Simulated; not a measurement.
# CdH2O2 (model structure) sheet: optical absorption, part 2 of 3

Wanted: the polarisability per area and the absorbance of a CdH2O2 (model structure) sheet. The cell was made here by substitution or stacking, whether or not such a phase is known.

DFT, PBE, plane-wave PAW, default files, scalar-relativistic, independent-particle optical response without local fields.

So far: Set-up; Relaxation.

## (3) Ground state and bands

The self-consistent density comes first; it also tells whether there is a gap, which decides the occupations and the need for a Drude term.

This step: DFT, PBE, plane-wave PAW, default files, scalar-relativistic, ground state.

The cell differs from the one that the last finished run ended in (c 32.186 → 19.120 Å).

Input file input.yaml:

```yaml
crystal:
  lattice:
    - [3.5746948391, 0.0618993027, 0.0]
    - [1.7294592743, 3.1290965685, 0.0]
    - [0.0, 0.0, 19.12]
  atoms:
    - { symbol: Cd, position: [0.0886082226, -0.0886082226, 0.5] }
    - { symbol: O, position: [0.4220220728, 0.2448093028, 0.4428321526] }
    - { symbol: O, position: [0.7551906972, 0.5779779272, 0.5571678474] }
    - { symbol: H, position: [0.4217743189, 0.2445333115, 0.3921925018] }
    - { symbol: H, position: [0.7554666885, 0.5782256811, 0.6078074982] }
kpoints:
  mp_grid: { grid: [9, 9, 1] }
  band_path:
    path:
      - [0.0, 0.0, 0.0]
      - [0.33359709, -0.33359709, 0.0]
      - [0.66640291, 0.33359709, 0.0]
      - [0.5, 0.5, 0.0]
      - [0.0, 0.0, 0.0]
    npoints: 15
scf:
  occupations: { method: fermi_dirac, width: 0.05 }
  n_extra_bands: 9
hamiltonian:
  xc: pbe
  pseudopotentials: { kind: paw }
output:
  forces: true
  stress: true
  populations: true
  write_bands: true
  write_density: true
  write_potential: true
  elf: true
  volumetric_format: npy
```

The run is started by

```
$ dft run input.yaml --threads 4 --pin off --max-ram 8192MiB --backend cpu --events-out ev --progress --plain --runs-dir out
```

Numbers of over 12 decimals in the logs are rounded to 6 here.

The log of the run:

```text
Warning: at least one further symmetry operation maps every atom of the structure, as the run holds it, onto an atom to within 2.29e-5 (fractional), and is not used: no operation is sought that the atoms, as the run holds them, miss by more than 2.00e-5, twice crystal.symmetry.tolerance (1.0e-5). The run uses 2 unitary operations. The run imposes no operation that its atoms and lattice do not hold. Figures that only  [...]
[...]
Crystal: 5 atoms, lattice volume = 211.821 Å³
Basis set: ecut = 420 eV, 4077 PW (Γ), exchange–correlation on 48×48×256 points (8 copies of the dense FFT grid, shifted against one another)
Bands: 26, of which v1, the nominal top of the filled ones, is band 17 counted from 1 (16 counted from 0)
Symmetry: 2 space group operations
k-points: 25 of 81 (time reversal used)
[...]
SCF iter   1: F=—  HF=-9421.173144 eV  |F-HF|=—  |Δ(HF+E_count)|=         —  Δρ=1.68e-3  dr2=7.67e-3  ethr=1.77e-3  ⟨swp⟩=6.4  Hψ=3318  notcnv=0  defer=5
[...]
SCF iter   7: F=-9421.171287 eV  HF=-9421.171287 eV  |F-HF|=2.52e-9  |Δ(HF+E_count)|=   9.04e-8  Δρ=2.67e-6  dr2=1.03e-8  ethr=2.33e-10  ⟨swp⟩=9.8  Hψ=4292  notcnv=0
SCF 1 converged in 7 iterations: F = -9421.171287 eV  dr2 = 1.03e-8
[...]
NSCF: frozen V_eff on 61 k-points
WARN: The output density's exchange-correlation potential varies sharply where the density is thin. Do not read a vacuum level from v_tot or v_xc, or from such a field of the output density. On a cell that repeats whose density bears no net charge and no dipole along the vacuum's axis use v_es (v_loc + v_h of the components); under efield.dipole_correction with no amplitude use v_es + v_field, which holds any externa [...]
SCF converged after 7 iterations
an eigenvalue changed by more than its tolerance at an iteration that met the thresholds in force, so the SCF went on 1 time: the last check found none over its tolerance
Free energy (F): -9421.171287 eV
[...]
Internal energy: -9421.171287 eV  (E = F + TS)
E sigma→0 (E₀):  -9421.171287 eV
Fermi energy:    -0.908691 eV
[...]
--- Forces (eV/Å), atoms counted from 1 ---
  atom   1  Cd    -0.00002086     0.00003468    -0.00000000
  atom   2  O     -0.00000087    -0.00006709    -0.00058120
  atom   3  O      0.00005968    -0.00003066     0.00058120
  atom   4  H      0.00013511     0.00012427     0.00095575
  atom   5  H     -0.00017309    -0.00006115    -0.00095575
  max |Σ_I F_I| component: 4.09e-8 eV/Å
--- Stress (GPa, compression-positive) ---
        0.010317       0.008156      -0.000424
        0.008156       0.001667      -0.000255
       -0.000424      -0.000255      -0.001339
  P = ⅓ Tr σ = 0.0035 GPa (0.035 kbar)
--- Band table (eV; the first three rows and the last of 25) ---
  k-point 0: bands = [... 13 lower, -3.0240, -3.0208, -2.1288, -2.1264, 0.1660, 1.4089, 2.2907, 3.1079, ... 5 higher]
  k-point 1: bands = [... 13 lower, -3.3506, -3.0832, -2.3693, -2.1490, 0.5698, 1.6240, 2.4947, 3.2936, ... 5 higher]
  k-point 2: bands = [... 13 lower, -3.9658, -3.2812, -2.9427, -2.1696, 1.4764, 2.1927, 3.0907, 3.8217, ... 5 higher]
  k-point 24: bands = [... 13 lower, -4.7191, -4.0988, -3.6268, -2.3237, 4.2004, 4.2953, 5.3511, 5.4530, ... 5 higher]
--- Löwdin populations: 5 sites ---
  site symbol       q [e]
     0     Cd     18.5507
     1      O      6.9750
     2      O      6.9750
     3      H      0.6150
     4      H      0.6150
  spilling = 0.007918 (of n_electrons = 34.000000)
```

Elapsed: 4.4 s, on 4 threads of Intel Xeon Platinum 8488C (Sapphire Rapids), shared host; peak memory 0.65 GiB; 17 s of CPU time.

The column dr2 measures how far the density is from self-consistency, as an energy; F and HF (Harris–Foulkes) agree once it is small.

Read-outs, printed or worked out from the files:

```
free energy                  : -9421.1713 eV
Fermi energy                 : -0.9087 eV
gap by band count            : 2.292 eV
electrons                    : 34
symmetry operations          : 2
gap on the k-mesh            : 2.292 eV
gap on the path              : 2.292 eV
least direct gap on the path : 2.292 eV
```

There is a gap, 2.29 eV on the path, so no carriers' term is needed.

The electronic bands at the labelled points (eV, zero at the Fermi level; v1 is the highest filled band, c1 the lowest empty one):

```tsv
point	v4	v3	v2	v1	c1	c2	c3	c4
Γ	-2.12	-2.11	-1.22	-1.22	1.07	2.32	3.20	4.02
0.47 of the way	-3.31	-2.72	-1.82	-1.55	2.86	3.44	4.36	5.04
X	-4.34	-2.81	-2.27	-2.26	5.81	6.24	6.25	7.08
0.47 of the way	-3.57	-3.27	-2.88	-1.23	4.96	5.00	6.22	6.24
A1	-4.34	-2.81	-2.27	-2.26	5.81	6.24	6.25	7.08
0.47 of the way	-4.05	-3.07	-2.56	-1.67	5.32	5.49	6.29	6.54
Y	-3.55	-3.27	-2.90	-1.22	4.95	5.00	6.23	6.24
0.53 of the way	-3.11	-2.40	-2.10	-1.26	2.49	3.18	4.08	4.80
Γ	-2.12	-2.11	-1.22	-1.22	1.07	2.32	3.20	4.02
```

ELF in the ca plane at fractional y = 0.245, with atoms of O and H within 0.2 Å of it. It is the smooth field of the valence electrons, not physical close to the nuclei.

Ten even steps from '0' (0.00) to '9' (0.96), each cell a mean:
```
00000000000000000000001111343211000000000000
00000000000000000001111111233110000000000000
00000000000000001234652000121000000000000000
00000000000000025777887200000000000000000000
00000000000000158998568400000000000000000000
00000000000000148998568400000000000000000000
00000000000000025667886200000000000000000000
00000000000000001224542000121000000000000000
00000000000000000001111111243110000000000000
```
Atoms in or near the plane, at fractional coordinates: O at (0.44, 0.42), H at (0.39, 0.42).

Valence density in the ca plane at fractional y = 0.245, with atoms of O and H within 0.2 Å of it. It is the smooth field of the valence electrons, not physical close to the nuclei.

Ten steps, logarithmic in the rise over the least value, from '0' (0.0 e/Å³) to '9' (5.7 e/Å³), each cell a mean:
```
00000000000000000000123444432100000000000000
00000000000000000001223333332100000000000000
00000000000000000123443322221000000000000000
00000000000000001346775311110000000000000000
00000000000000002578997410000000000000000000
00000000000000002578997410000000000000000000
00000000000000001246775321110000000000000000
00000000000000000123343322221000000000000000
00000000000000000001123443332100000000000000
```
Atoms in or near the plane, at fractional coordinates: O at (0.44, 0.42), H at (0.39, 0.42).

## (4) Spectrum

The spectrum is a sum over vertical transitions between filled and empty bands at the fixed density, so many empty bands are needed.

This step: DFT, PBE, plane-wave PAW, default files, scalar-relativistic, independent-particle optical response without local fields.

input.yaml, the sections that differ from step 3:

```yaml
kpoints:
  mp_grid: { grid: [9, 9, 1] }
scf:
  occupations: { method: fixed }
output:
  optics:
    e_range: [0, 12]
    de: 0.05
    sigma: 0.1
    nscf_kmesh: { grid: [12, 12, 1] }
    bands: { spectra_wanted_up_to: 12 }
# crystal, hamiltonian: as in step 3
```

The log of the run:

```text
[...]
Crystal: 5 atoms, lattice volume = 211.821 Å³
Basis set: ecut = 420 eV, 4077 PW (Γ)
Bands: 22, of which v1, the nominal top of the filled ones, is band 17 counted from 1 (16 counted from 0)
Symmetry: 2 space group operations
k-points: 25 of 81 (time reversal used)
[...]
SCF iter   1: F=—  HF=-9421.173544 eV  |F-HF|=—  |Δ(HF+E_count)|=         —  Δρ=1.72e-3  dr2=7.69e-3  ethr=1.77e-3  ⟨swp⟩=4.9  Hψ=2271  notcnv=0  defer=64
[...]
SCF iter  10: F=-9421.171403 eV  HF=-9421.171403 eV  |F-HF|=7.28e-12  |Δ(HF+E_count)|=  3.64e-12  Δρ=1.56e-8  dr2=3.97e-13  ethr=1.00e-12  ⟨swp⟩=10.2  Hψ=2498  notcnv=0
SCF 1 converged in 10 iterations: F = -9421.171403 eV  dr2 = 3.97e-13
[...]
output.optics: what the bands over the 46 summed would add to eps1, eps2 and the energy-loss function is held between a lower and an upper bound (10 Lanczos steps). eps1, eps2 and their loss function (loss_summed_bands) are given on every row as the summed bands alone make them. Along an axis, on a row where the two bounds hold the loss function to about 1 % of the greater of itself and 0.5 % of |1/eps|, its cell (loss_completed) is given, with the completed eps1 and eps2 that it is formed of (a cell that is left empty reads nan in the table and null in the record). The two bounds hold it so along every axis on all 241 rows up to 12.000 eV. [rest of the remark cut]
SCF converged after 10 iterations
Free energy (F): -9421.171403 eV
[...]
Internal energy: -9421.171403 eV  (E = F + TS)
E sigma→0 (E₀):  -9421.171403 eV
Fermi energy:    -2.126359 eV
[...]
--- Band table (eV; the first three rows and the last of 25) ---
  k-point 0: bands = [... 13 lower, -3.0240, -3.0208, -2.1288, -2.1264, 0.1663, 1.4106, 2.2781, 3.0905, ... 1 higher]
  k-point 1: bands = [... 13 lower, -3.3506, -3.0832, -2.3693, -2.1489, 0.5702, 1.6258, 2.4817, 3.2765, ... 1 higher]
  k-point 2: bands = [... 13 lower, -3.9658, -3.2812, -2.9427, -2.1696, 1.4769, 2.1945, 3.0778, 3.8048, ... 1 higher]
  k-point 24: bands = [... 13 lower, -4.7191, -4.0988, -3.6268, -2.3237, 4.2007, 4.2961, 5.3524, 5.4541, ... 1 higher]
```

Run time: 19 s. Hardware: 4 threads; peak memory 1.1 GiB; 73 s of CPU time.

This step gave:

```
static polarisability along x                         : 1.011 Å
onset (0.5 % absorbance, or the direct gap if higher) : 3.091 eV
strongest absorbance peak                             : 11.68 eV
peak absorbance                                       : 6.650 %
least direct gap on the mesh                          : 2.293 eV
bands summed                                          : 46
spectra valid up to                                   : 16.75 eV
program's estimate of the k-sum error in Im epsilon   : 0.19 %
electrons in the f-sum                                : 8.285
```

The absorbance of the free sheet, E ∥ x or y has structure finer than the step of the table below, so its rows give means over 0.25 eV, whole bins alone (the curve runs from 0 to 12 eV). Peaks (eV: height): 3.650: 2.73, 7.800: 5.88, 10.450: 6.08, 11.700: 6.63.

The absorbance of the free sheet, E ∥ x or y by photon energy; means over each step:

```tsv
photon energy (eV)	absorbance of the free sheet, E ∥ x or y (%)
2.00	2.4e-5
2.25	0.0141
2.50	0.104
2.75	0.200
3.00	0.359
3.25	1.75
3.50	2.43
3.75	2.62
4.00	2.33
4.25	2.08
4.50	1.88
4.75	1.74
5.00	1.64
5.25	1.79
5.50	2.43
5.75	2.42
6.00	2.55
6.25	3.07
6.50	2.60
6.75	2.66
7.00	3.40
7.25	3.59
7.50	4.09
7.75	5.41
8.00	4.59
8.25	3.97
8.50	4.32
8.75	4.24
9.00	3.98
9.25	3.59
9.50	3.52
9.75	3.77
10.00	3.69
10.25	4.53
10.50	5.68
10.75	3.64
11.00	3.24
11.25	4.57
11.50	5.56
11.75	6.11
```

The Im polarisability per area, E ∥ x or y has structure finer than the step of the table below, so its rows give means over 0.25 eV, whole bins alone (the curve runs from 0 to 12 eV). Peaks (eV: height): 3.650: 1.21, 6.250: 0.838, 7.800: 1.26, 10.450: 0.974, 11.700: 0.955.

The Im polarisability per area, E ∥ x or y by photon energy; means over each step:

photon energy (eV), Im polarisability per area, E ∥ x or y (Å) and a bar:
```
     2.00       0.00 
     2.25       0.01 
     2.50       0.06 ##
     2.75       0.11 ###
     3.00       0.19 #####
     3.25       0.86 ######################
     3.50       1.12 #############################
     3.75       1.13 #############################
     4.00       0.94 ########################
     4.25       0.79 ####################
     4.50       0.67 #################
     4.75       0.59 ###############
     5.00       0.52 ##############
     5.25       0.55 ##############
     5.50       0.71 ##################
     5.75       0.68 ##################
     6.00       0.68 ##################
     6.25       0.80 #####################
     6.50       0.65 #################
     6.75       0.63 ################
     7.00       0.79 ####################
     7.25       0.81 #####################
     7.50       0.89 #######################
     7.75       1.16 ##############################
     8.00       0.95 ########################
     8.25       0.79 ####################
     8.50       0.83 ######################
     8.75       0.80 #####################
     9.00       0.72 ###################
     9.25       0.63 ################
     9.50       0.60 ################
     9.75       0.63 ################
    10.00       0.60 ################
    10.25       0.73 ###################
    10.50       0.90 #######################
    10.75       0.55 ##############
    11.00       0.48 ############
    11.25       0.67 #################
    11.50       0.80 #####################
    11.75       0.87 #######################
```

Re polarisability per area, E ∥ x or y against photon energy:

photon energy (eV), Re polarisability per area, E ∥ x or y (Å) and a bar:
```
     0.00       1.01 ###############
     0.25       1.01 ###############
     0.50       1.02 ################
     0.75       1.03 ################
     1.00       1.04 ################
     1.25       1.06 ################
     1.50       1.09 #################
     1.75       1.12 #################
     2.00       1.17 ##################
     2.25       1.26 ###################
     2.50       1.35 #####################
     2.75       1.44 ######################
     3.00       1.67 ##########################
     3.25       1.91 ##############################
     3.50       1.39 ######################
     3.75       0.93 ##############
     4.00       0.74 ###########
     4.25       0.67 ##########
     4.50       0.66 ##########
     4.75       0.68 ##########
     5.00       0.74 ###########
     5.25       0.89 ##############
     5.50       0.82 ############
     5.75       0.75 ###########
     6.00       0.79 ############
     6.25       0.68 ##########
     6.50       0.62 #########
     6.75       0.80 ############
     7.00       0.75 ###########
     7.25       0.72 ###########
     7.50       0.76 ###########
     7.75       0.65 ##########
     8.00       0.22 ##
     8.25       0.35 #####
     8.50       0.35 #####
     8.75       0.28 ####
     9.00       0.21 ##
     9.25       0.23 ###
     9.50       0.33 ####
     9.75       0.31 ####
    10.00       0.36 #####
    10.25       0.52 #######
    10.50       0.17 ##
    10.75       0.06 
    11.00       0.35 #####
    11.25       0.50 #######
    11.50       0.45 ######
    11.75       0.14 #
    12.00       0.23 ###
```

(Part 2 of 3 ends here.)

[Logs are printed without paths, hosts, clocks, repeated set-up lines and the standing remarks that a program may print on its own settings, such as how far it seeks lower states.]

[Hosts, paths, dates, database ids (printed as entryN), source tags and the programs' standing remarks are cut or masked in the printed files.]
